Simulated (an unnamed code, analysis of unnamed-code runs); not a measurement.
# Charge state +1 of V_O (site 1) in TaAlO4 (C2/m)

Aim: the structure, spin and electronic states of V_O (site 1) in TaAlO4 (C2/m) with charge +1. The model is a cell of 144 host atoms with 1 O taken out.

Program: the unnamed code. Level of theory: plane-wave PAW DFT, LDA; relaxation and single points of a defect supercell at fixed charge in a uniform background. Results are calculated unless marked as measured.

**1. The starting structure**

The cell holds 143 atoms: 24 Ta, 24 Al and 95 O. Its edges and angles: a = 11.250 Å, b = 12.622 Å, c = 12.806 Å, α = 106.9°, β = 90.0°, γ = 107.3°. It derives from TaAlO4 (space group C2/m). Nearest the centre at fractional (0.314, 0.442, 0.567): Al15 at 1.83 Å, Ta85 at 1.88 Å, Ta1 at 2.24 Å, O79 at 2.52 Å, O12 at 2.56 Å, O21 at 2.66 Å, O5 at 2.80 Å, O52 at 2.80 Å. The cell carries charge +1.

Screening for the image-charge correction: ε∞ = principal values (3.66, 3.99, 4.06), ε0 = principal values (8.91, 10.89, 13.23), computed on the host (DFPT, PBEsol, on the LDA cell), and a cell off the functional's own equilibrium shifts the ionic part.

The cell's shortest repeat is 11.2 Å.

Spin is on, and the cell's moment is fixed at 1 μB.

**2. Relaxation, LDA**

Each atom starts 0.08 Å or so off its site in a random direction. Forces are taken at the zone centre alone. The cell holds 1 electron fewer than the neutral one, with a uniform background that keeps it neutral on the whole. The electron count is odd, so at least one spin is unpaired; this run locks the moment at 1 μB.

Contents of qp1_M1.relax_smeared/input.yaml:

```yaml
crystal:
  lattice:
    - [0.0, -3.74990733, 0.0]
    - [-6.02588643, 1.87495366, -0.0010165]
    - [1.95138911, 0.0, -6.0985647]
  atoms:
    - { symbol: Ta, position: [0.89406286, 0.78812572, 0.76801981] }
    - { symbol: Ta, position: [0.10593714, 0.21187428, 0.23198019] }
    - { symbol: Al, position: [0.79917549, 0.59835097, 0.17903095] }
    - { symbol: Al, position: [0.20082451, 0.40164903, 0.82096905] }
    - { symbol: O, position: [0.35794904, 0.71589809, 0.7980371] }
    - { symbol: O, position: [0.64205096, 0.28410191, 0.2019629] }
    - { symbol: O, position: [0.94218003, 0.88436006, 0.13397968] }
    - { symbol: O, position: [0.05781997, 0.11563994, 0.86602032] }
    - { symbol: O, position: [0.14135849, 0.28271698, 0.52630872] }
    - { symbol: O, position: [0.85864151, 0.71728302, 0.47369128] }
    - { symbol: O, position: [0.26262704, 0.52525409, 0.14216462] }
    - { symbol: O, position: [0.73737296, 0.47474591, 0.85783538] }
  supercell: [3, 2, 2]
  defects: [{ vacancy: 18 }]
total_charge: 1
basis:
  ecutwfc: 420
  xc_grid: 2
hamiltonian:
  xc: lda
kpoints:
  mp_grid: { grid: [1, 1, 1] }
magnetization:
  spin_polarized: true
  initial_magnetization: 1
  spin_locking: { lock_magnetization: hard }
scf:
  occupations: { method: fermi_dirac, width: 0.01 }
  max_iter: 60
output:
  forces: true
  charged_corrections:
    epsilon: [[3.73, 0.0, 0.13], [0.0, 4.06, 0.0], [0.13, 0.0, 3.92]]
    static_epsilon: [[9.93, 0.0, 0.99], [0.0, 13.23, 0.0], [0.99, 0.0, 9.87]]
relax:
  f_tol: 0.01
  max_steps: 80
  random_displacement: { amplitude: 0.08, seed: 7 }
checkpoint:
  write: "../qp1_M1.relax_smeared.run"
  compress: false
  write_wavefunctions: true
  write_every: 100000
```

Run with:

```
$ dft run input.yaml --threads 4 --pin off --max-ram 15073MiB --backend cpu --events-out ev --progress --plain --runs-dir out
```

Numbers of over 12 decimals in the logs are rounded to 6 here.

Output:

```text
[... repeated set-up lines and file paths are left out, and long positions are rounded to six places ...]
Engine: dft, aarch64-unknown-linux-gnu
Pseudopotentials: kind: paw
Pseudopotential: Ta, paw, valence charge 13, recommended cutoff 420 eV (normal), Ta.paw
Pseudopotential: Al, paw, valence charge 3, recommended cutoff 420 eV (normal), Al.paw
Pseudopotential: O, paw, valence charge 6, recommended cutoff 420 eV (normal), O.paw
Functional definition: SPW92
  exchange = slater_x
  correlation = pw_c
Crystal: 143 atoms, lattice volume = 1653.765 Å³
Basis set: ecut = 420 eV, 32329 PW (Γ), exchange–correlation on 160×180×180 points (8 copies of the dense FFT grid, shifted against one another)
Bands: 620, of which v1, the nominal top of the filled ones, is band 477 counted from 1 (476 counted from 0)
Symmetry: 1 space group operations
k-points: 1
Non-local potential: Ta, projectors of the file, l = 0: 3, l = 1: 2, l = 2: 2, l = 3: 1
Non-local potential: Al, projectors of the file, l = 0: 2, l = 1: 2, l = 2: 1
Non-local potential: O, projectors of the file, l = 0: 2, l = 1: 2, l = 2: 1
PAW form: soft (Blöchl's): semilocal exchange-correlation on the pseudo side does not see the compensation charge
PAW frozen core: Ta, regenerated for the run's functional, and the local potential with it (the file was generated under x = pbe(κ = 0.804, μ = 0.219515), c = pbe(β = 0.066725))
PAW frozen core: Al, regenerated for the run's functional, and the local potential with it (the file was generated under x = pbe(κ = 0.804, μ = 0.219515), c = pbe(β = 0.066725))
PAW frozen core: O, regenerated for the run's functional, and the local potential with it (the file was generated under x = pbe(κ = 0.804, μ = 0.219515), c = pbe(β = 0.066725))
PAW one-centre angular grid: Ta, 590 points (default); XC on 64 Gauss nodes
PAW one-centre angular grid: Al, 110 points (default); XC on 64 Gauss nodes
PAW one-centre angular grid: O, 110 points (default); XC on 64 Gauss nodes
Initial density: superposition of atomic densities (chi_scale 0.1, normalization cell, long waves kept (reshape's long-wave potential 0.27 eV rms))
Starting moments: Σ|m| = 1 μB on 143 of 143 sites
Initial wavefunctions: pseudopotential atomic-orbital guess
Functional: x = slater, c = lda
SCF iter   1: F=—  HF=-297667.903574 eV  |F-HF|=—  |Δ(HF+E_count)|=         —  Δρ=4.02e-2 (↑3.98e-2 ↓4.02e-2)  dr2=1.12e2  dr2_m=1.11e-1  M=1.000 μB ∫|m|=1.071 μB  β_m=0.30  ethr=3.10e-3  ⟨swp⟩=6.0  Hψ=4816  notcnv=0  defer=214
preconditioner: auto → Resta (q_TF=auto, 2.489 Å⁻¹)  ε∞=4.6  [insulator: Δε(μ)=1.157 eV  Ē_g=13.210 eV  σ=0.010 eV  W_gap=1.00  n_scr=426 (ndim 8)  ℏωp=25.2 eV  f_vac=0.038  D(μ)=0.00/eV (n_scr^D=0)  ε∞_Penn≈4.6]
spin=Collinear: Resta preconditioning applied to the charge; magnetization (m = ρ↑ − ρ↓) channel mixes plain (no charge-response kernel on spin).
SCF iter   2: F=—  HF=-297644.849361 eV  |F-HF|=—  |Δ(HF+E_count)|=    2.31e1  Δρ=2.48e-2 (↑2.46e-2 ↓2.48e-2)  dr2=4.66e1  dr2_m=5.26e-2  M=1.000 μB ∫|m|=1.058 μB  β_m=0.51  ethr=3.10e-3  ⟨swp⟩=2.0  Hψ=1976  notcnv=0  defer=278
SCF iter   3: F=—  HF=-297629.832454 eV  |F-HF|=—  |Δ(HF+E_count)|=    1.50e1  Δρ=8.04e-3 (↑7.95e-3 ↓8.04e-3)  dr2=4.72e0  dr2_m=4.65e-3  M=1.000 μB ∫|m|=1.051 μB  β_m=0.55  ethr=3.10e-3  ⟨swp⟩=5.0  Hψ=2470  notcnv=0  defer=274
SCF iter   4: F=—  HF=-297628.592073 eV  |F-HF|=—  |Δ(HF+E_count)|=    1.24e0  Δρ=3.22e-3 (↑3.22e-3 ↓3.19e-3)  dr2=5.76e-1  dr2_m=6.42e-4  M=1.000 μB ∫|m|=1.070 μB  β_m=0.68  ethr=4.95e-4  ⟨swp⟩=2.5  Hψ=1745  notcnv=0  defer=274
SCF iter   5: F=—  HF=-297628.564833 eV  |F-HF|=—  |Δ(HF+E_count)|=   2.72e-2  Δρ=2.01e-3 (↑2.00e-3 ↓2.01e-3)  dr2=2.97e-1  dr2_m=4.48e-5  M=1.000 μB ∫|m|=1.062 μB  β_m=0.61  ethr=6.04e-5  ⟨swp⟩=2.5  Hψ=1825  notcnv=0  defer=274
SCF iter   6: F=—  HF=-297628.530572 eV  |F-HF|=—  |Δ(HF+E_count)|=   3.43e-2  Δρ=5.53e-4 (↑5.47e-4 ↓5.53e-4)  dr2=3.04e-2  dr2_m=1.06e-5  M=1.000 μB ∫|m|=1.060 μB  β_m=0.76  ethr=3.12e-5  ⟨swp⟩=2.5  Hψ=1585  notcnv=0  defer=274
SCF iter   7: F=—  HF=-297628.536894 eV  |F-HF|=—  |Δ(HF+E_count)|=   6.32e-3  Δρ=5.23e-4 (↑5.23e-4 ↓5.19e-4)  dr2=1.99e-2  dr2_m=1.97e-6  M=1.000 μB ∫|m|=1.060 μB  β_m=0.69  ethr=3.20e-6  ⟨swp⟩=2.5  Hψ=1819  notcnv=0  defer=274
SCF iter   8: F=—  HF=-297628.536881 eV  |F-HF|=—  |Δ(HF+E_count)|=   1.29e-5  Δρ=1.45e-4 (↑1.43e-4 ↓1.45e-4)  dr2=1.53e-3  dr2_m=9.21e-7  M=1.000 μB ∫|m|=1.060 μB  β_m=0.69  ethr=2.09e-6  ⟨swp⟩=2.5  Hψ=1560  notcnv=0  defer=274
SCF iter   9: F=—  HF=-297628.538382 eV  |F-HF|=—  |Δ(HF+E_count)|=   1.50e-3  Δρ=7.06e-5 (↑7.06e-5 ↓7.01e-5)  dr2=3.18e-4  dr2_m=3.12e-7  M=1.000 μB ∫|m|=1.060 μB  β_m=0.70  ethr=1.60e-7  ⟨swp⟩=2.0  Hψ=1778  notcnv=0  defer=274
SCF iter  10: F=—  HF=-297628.538435 eV  |F-HF|=—  |Δ(HF+E_count)|=   5.28e-5  Δρ=3.26e-5 (↑3.17e-5 ↓3.26e-5)  dr2=7.04e-5  dr2_m=6.82e-8  M=1.000 μB ∫|m|=1.060 μB  β_m=0.74  ethr=3.34e-8  ⟨swp⟩=2.0  Hψ=1608  notcnv=0  defer=274
SCF iter  11: F=—  HF=-297628.538463 eV  |F-HF|=—  |Δ(HF+E_count)|=   2.82e-5  Δρ=1.78e-5 (↑1.78e-5 ↓1.76e-5)  dr2=2.06e-5  dr2_m=3.90e-9  M=1.000 μB ∫|m|=1.060 μB  β_m=0.64  ethr=7.39e-9  ⟨swp⟩=2.0  Hψ=1617  notcnv=0  defer=274
SCF iter  12: F=—  HF=-297628.538464 eV  |F-HF|=—  |Δ(HF+E_count)|=   1.22e-6  Δρ=9.39e-6 (↑9.29e-6 ↓9.39e-6)  dr2=5.91e-6  dr2_m=1.44e-9  M=1.000 μB ∫|m|=1.060 μB  β_m=0.59  ethr=2.16e-9  ⟨swp⟩=2.0  Hψ=1713  notcnv=0  defer=274
SCF iter  13: F=-297628.538464 eV  HF=-297628.538464 eV  |F-HF|=3.76e-7  |Δ(HF+E_count)|=   2.82e-7  Δρ=3.95e-6 (↑3.89e-6 ↓3.95e-6)  dr2=1.16e-6  dr2_m=4.76e-10  M=1.000 μB ∫|m|=1.060 μB  ethr=2.62e-10  ⟨swp⟩=3.0  Hψ=2792  notcnv=0
SCF 1 converged in 13 iterations: F = -297628.538464 eV  dr2 = 1.16e-6
  greatest PAW one-centre occupation: 1.000 electrons in one spin orbital (limit 2), on the Ta atom at site 0 (counted from 0), in its partial waves of l = 0
relax step   1: F+E_penalty+E_count = -297628.53846384 eV  Δ(F+E_penalty+E_count) = +0.000e0 eV  max|allowed force component| = 9.820e0 eV/Å  Δτ_max = 0.0000 Å  (13 SCF iters, dr2 threshold 2.50e-6 eV, accepted)
[... the SCF cycles and remarks between the steps are left out from here to the last step ...]
relax step   2: F+E_penalty+E_count = -297637.83242731 eV  Δ(F+E_penalty+E_count) = -9.294e0 eV  max|allowed force component| = 1.991e0 eV/Å  Δτ_max = 0.1521 Å  (7 SCF iters, dr2 threshold 1.00e-4 eV, accepted)
relax step   3: F+E_penalty+E_count = -297640.03252870 eV  Δ(F+E_penalty+E_count) = -2.200e0 eV  max|allowed force component| = 2.752e-1 eV/Å  Δτ_max = 0.1353 Å  (7 SCF iters, dr2 threshold 1.00e-4 eV, accepted)
relax step   4: F+E_penalty+E_count = -297640.07640803 eV  Δ(F+E_penalty+E_count) = -4.388e-2 eV  max|allowed force component| = 4.890e-2 eV/Å  Δτ_max = 0.0260 Å  (7 SCF iters, dr2 threshold 4.73e-6 eV, accepted)
relax step   5: F+E_penalty+E_count = -297640.07833071 eV  Δ(F+E_penalty+E_count) = -1.923e-3 eV  max|allowed force component| = 4.170e-2 eV/Å  Δτ_max = 0.0067 Å  (7 SCF iters, dr2 threshold 1.49e-7 eV, accepted)
relax step   6: F+E_penalty+E_count = -297640.07849794 eV  Δ(F+E_penalty+E_count) = -1.672e-4 eV  max|allowed force component| = 7.381e-3 eV/Å  Δτ_max = 0.0042 Å  (6 SCF iters, dr2 threshold 1.09e-7 eV, accepted)
iter 1 solved again at ethr=2.96e-12 eV; its pass at ethr=3.10e-3 eV (dr2=2.82e-8 eV) is discarded
SCF iter   1: F=—  HF=-297640.078498 eV  |F-HF|=—  |Δ(HF+E_count)|=         —  Δρ=6.01e-7 (↑6.01e-7 ↓6.00e-7)  dr2=2.82e-8  dr2_m=2.48e-11  M=1.000 μB ∫|m|=1.054 μB  β_m=0.30  ethr=2.96e-12  ⟨swp⟩=1.0  Hψ=3438  notcnv=0  defer=278
SCF iter   2: F=-297640.078498 eV  HF=-297640.078498 eV  |F-HF|=5.01e-9  |Δ(HF+E_count)|=   1.63e-9  Δρ=4.23e-7 (↑4.23e-7 ↓4.22e-7)  dr2=1.70e-8  dr2_m=1.34e-11  M=1.000 μB ∫|m|=1.054 μB  ethr=2.96e-12  ⟨swp⟩=2.0  Hψ=2152  notcnv=0
SCF 7 converged in 2 iterations: F = -297640.078498 eV  dr2 = 1.70e-8
relax step   7: F+E_penalty+E_count = -297640.07849794 eV  Δ(F+E_penalty+E_count) = -3.725e-9 eV  max|allowed force component| = 7.378e-3 eV/Å  Δτ_max = 0.0000 Å  (2 SCF iters, accepted)
NSCF: frozen V_eff on 1 k-points
the band table was solved once a step of the walk had ended and its energy, with any forces and stress, was formed, with the checks that follow a solve (4860 applications of the Hamiltonian). They found nothing against the state; [...]
SCF converged after 2 iterations
Magnetization: 1.0000 μB (477.0000 up, 476.0000 down)
Absolute magnetization: 1.0552 μB (∫|ρ↑−ρ↓|, with the PAW one-centre terms)
Spin contamination: 0.0013 ħ² per cell (⟨S²⟩ above its minimum at these occupations)
Per-site moments (μB) at R_I (Å): [(0.010299, 0.734574), (9.026291559223548e-5, 0.747299), (0.000701089, 0.748413), [... 140 left out ...]
Free energy (F): -297640.078498 eV
Harris-Foulkes:  -297640.078498 eV  (|F-HF|=5.01e-9)
Internal energy: -297640.078498 eV  (E = F + TS)
E sigma→0 (E₀):  -297640.078498 eV
Fermi energy:    9.235018 (↑ 9.562647, ↓ 8.093199) eV
--- Per-component energies (eV) ---
  E_band       = -6375.097159
  E_kinetic    = 26074.588757
  E_local      = -65535.272154  (includes V_loc(G=0)·N_el)
  E_nonlocal   = 5488.333883
  E_hartree    = 24283.337408
  E_xc         = -13050.817453
  E_vxc        = -14477.701375  (∫ρ·V_xc dr)
  E_paw        = -220247.803743  (= ΣΔE_a)
  E_vpaw       = -6491.964263  (= ΣTr[D̂ρ^β])
  E_aug_tail   = 0.244484  (compensation charges beyond the density's cutoff)
  E_ewald      = -54669.448086
  E_core_change = 16.758405  (= ΣΔE_core)
  E_smearing   = -0.000000  (= −TS)
  E_closure    = -0.000000  (closes the sum)
  E_deformation_potential = 16.455882  (in the stress; not in F)
  Σ components = -297640.078498   (vs F -297640.078498, Δ=0.00e0)
--- Forces (eV/Å), atoms counted from 1 ---
  atom   1  Ta    -0.00025384    -0.00011634     0.00568961
  atom   2  Ta     0.00235157     0.00326435    -0.00017718
  [... 2 atoms left out ...]
  atom   5  O     -0.00033347     0.00051683    -0.00021932
  [... 6 atoms left out ...]
  atom  12  O     -0.00263050    -0.00012120    -0.00697673
  [... 2 atoms left out ...]
  atom  15  Al     0.00045474     0.00065684    -0.00609610
  [... 5 atoms left out ...]
  atom  21  O     -0.00035989    -0.00033720     0.00737779
  atom  22  O     -0.00022372    -0.00086783    -0.00006851
  [... 29 atoms left out ...]
  atom  52  O     -0.00013451     0.00057048     0.00011673
  [... 17 atoms left out ...]
  atom  70  O      0.00014999     0.00199389     0.00026660
  [... 8 atoms left out ...]
  atom  79  O     -0.00300773     0.00071885    -0.00529585
  [... 5 atoms left out ...]
  atom  85  Ta    -0.00045465    -0.00102040     0.00350913
  [... 58 atoms left out ...]
  max |Σ_I F_I| component: 1.76e-5 eV/Å
--- Charged-cell corrections in eV (Makov–Payne, q = +1.000 e, ε = [[9.930, 0.000, 0.990], [0.000, 13.230, 0.000], [0.990, 0.000, 9.870]]) ---
  F (periodic)     = -297640.078498  (uncorrected; the corrections below are reported, never added to it)
  E_corr1          = +0.157339  (monopole, q²α_M/2ε̄L, of the cell on which ε is isotropic)
  F Makov-Payne    = -297639.921159  (F + E_corr1; no measured alignment; for a localised charge, not one spread in a band: unchecked)
  no potential alignment in this run, which stands beside a crystal: run the host's input off dft write-host-input, and read the two finished runs by dft place-levels (neither reads a slab, a wire or a sheet, whose cell leaves a vacuum)
--- Band table (eV) ---
  k-point 0 ↑: bands = ["-60.3303", "-60.3104", "-60.2453", "-60.1989", [... 612 left out ...] "16.9694", "16.9798", "17.0038", "17.0394"]
  k-point 0 ↓: bands = ["-60.2980", "-60.2427", "-60.2029", "-60.1985", [... 612 left out ...] "16.9785", "16.9926", "17.0068", "17.0465"]
--- Relaxed structure (7 steps of the walk, 7 accepted, 0 SCFs on fresh bases) ---
  F+E_penalty+E_count = -297640.07849794 eV   max|allowed force component| = 7.378e-3 eV/Å
  atoms:
    - { symbol: Ta, position: [0.297528, 0.392926, 0.378701] }
    - { symbol: Ta, position: [0.035805, 0.106499, 0.116055] }
    [... 2 atoms left out ...]
    - { symbol: O, position: [0.121891, 0.361590, 0.402093] }
    [... 6 atoms left out ...]
    - { symbol: O, position: [0.248579, 0.245931, 0.436284] }
    [... 2 atoms left out ...]
    - { symbol: Al, position: [0.262035, 0.286605, 0.590973] }
    [... 5 atoms left out ...]
    - { symbol: O, position: [0.289271, 0.368126, 0.732089] }
    - { symbol: O, position: [0.088148, 0.262499, 0.572182] }
    [... 29 atoms left out ...]
    - { symbol: O, position: [0.452287, 0.361501, 0.401942] }
    [... 17 atoms left out ...]
    - { symbol: O, position: [0.419955, 0.262459, 0.572166] }
    [... 8 atoms left out ...]
    - { symbol: O, position: [0.351835, 0.555673, 0.437056] }
    [... 5 atoms left out ...]
    - { symbol: Ta, position: [0.371407, 0.614144, 0.617417] }
    [... 58 atoms left out ...]
```

Elapsed: 6.4 min, on 4 threads of Arm Neoverse V1, shared host; peak memory 5.5 GiB; 25 min of CPU time.

Relaxation path:

| step | energy less that of the first step (eV) | largest force component (eV/Å) |
| --- | --- | --- |
| 1 | 0.0000 | 9.8203 |
| 2 | -9.2940 | 1.9910 |
| 3 | -11.4941 | 0.2752 |
| 4 | -11.5379 | 0.0489 |
| 5 | -11.5399 | 0.0417 |
| 6 | -11.5400 | 0.0074 |
| 7 | -11.5400 | 0.0074 |

The atoms that moved most (Å, from the sites as typed, ahead of the random displacement, the mean shift of all atoms taken out):

| atom | dx | dy | dz | length |
| --- | --- | --- | --- | --- |
| Al15 | 0.156 | 0.001 | -0.020 | 0.157 |
| O21 | -0.134 | 0.000 | 0.056 | 0.145 |
| O12 | -0.076 | 0.000 | -0.092 | 0.119 |
| Ta85 | -0.095 | -0.002 | -0.020 | 0.097 |
| O9 | -0.044 | -0.046 | -0.016 | 0.066 |
| O79 | 0.040 | -0.001 | -0.051 | 0.065 |
| O18 | 0.056 | 0.000 | -0.033 | 0.065 |
| Ta1 | -0.008 | 0.000 | 0.063 | 0.063 |

The largest force component ends at 0.0074 eV/Å, within the tolerance of 0.01 eV/Å. The energy fell by 11.54 eV, counted from the randomly displaced start.

Neighbours of the ideal centre at the end:

| atom | distance (Å) |
| --- | --- |
| Ta85 | 1.974 |
| Al15 | 1.990 |
| Ta1 | 2.301 |
| O12 | 2.446 |
| O79 | 2.455 |
| O21 | 2.533 |
| O52 | 2.759 |
| O5 | 2.759 |

(Part 1 of 2 ends here.)

[Logs are printed without paths, hosts, clocks, repeated set-up lines and the standing remarks that a program may print on its own settings, such as how far it seeks lower states.]

[Hosts, paths, dates, database ids (printed as entryN), source tags and the programs' standing remarks are cut or masked in the printed files.]

[A defect's name tells the site on which it was built; relaxed atoms can leave that site.]

[For some hosts the program warned that the k-mesh of the response run may be too coarse for force constants and the static dielectric constant; such warnings are not shown here.]
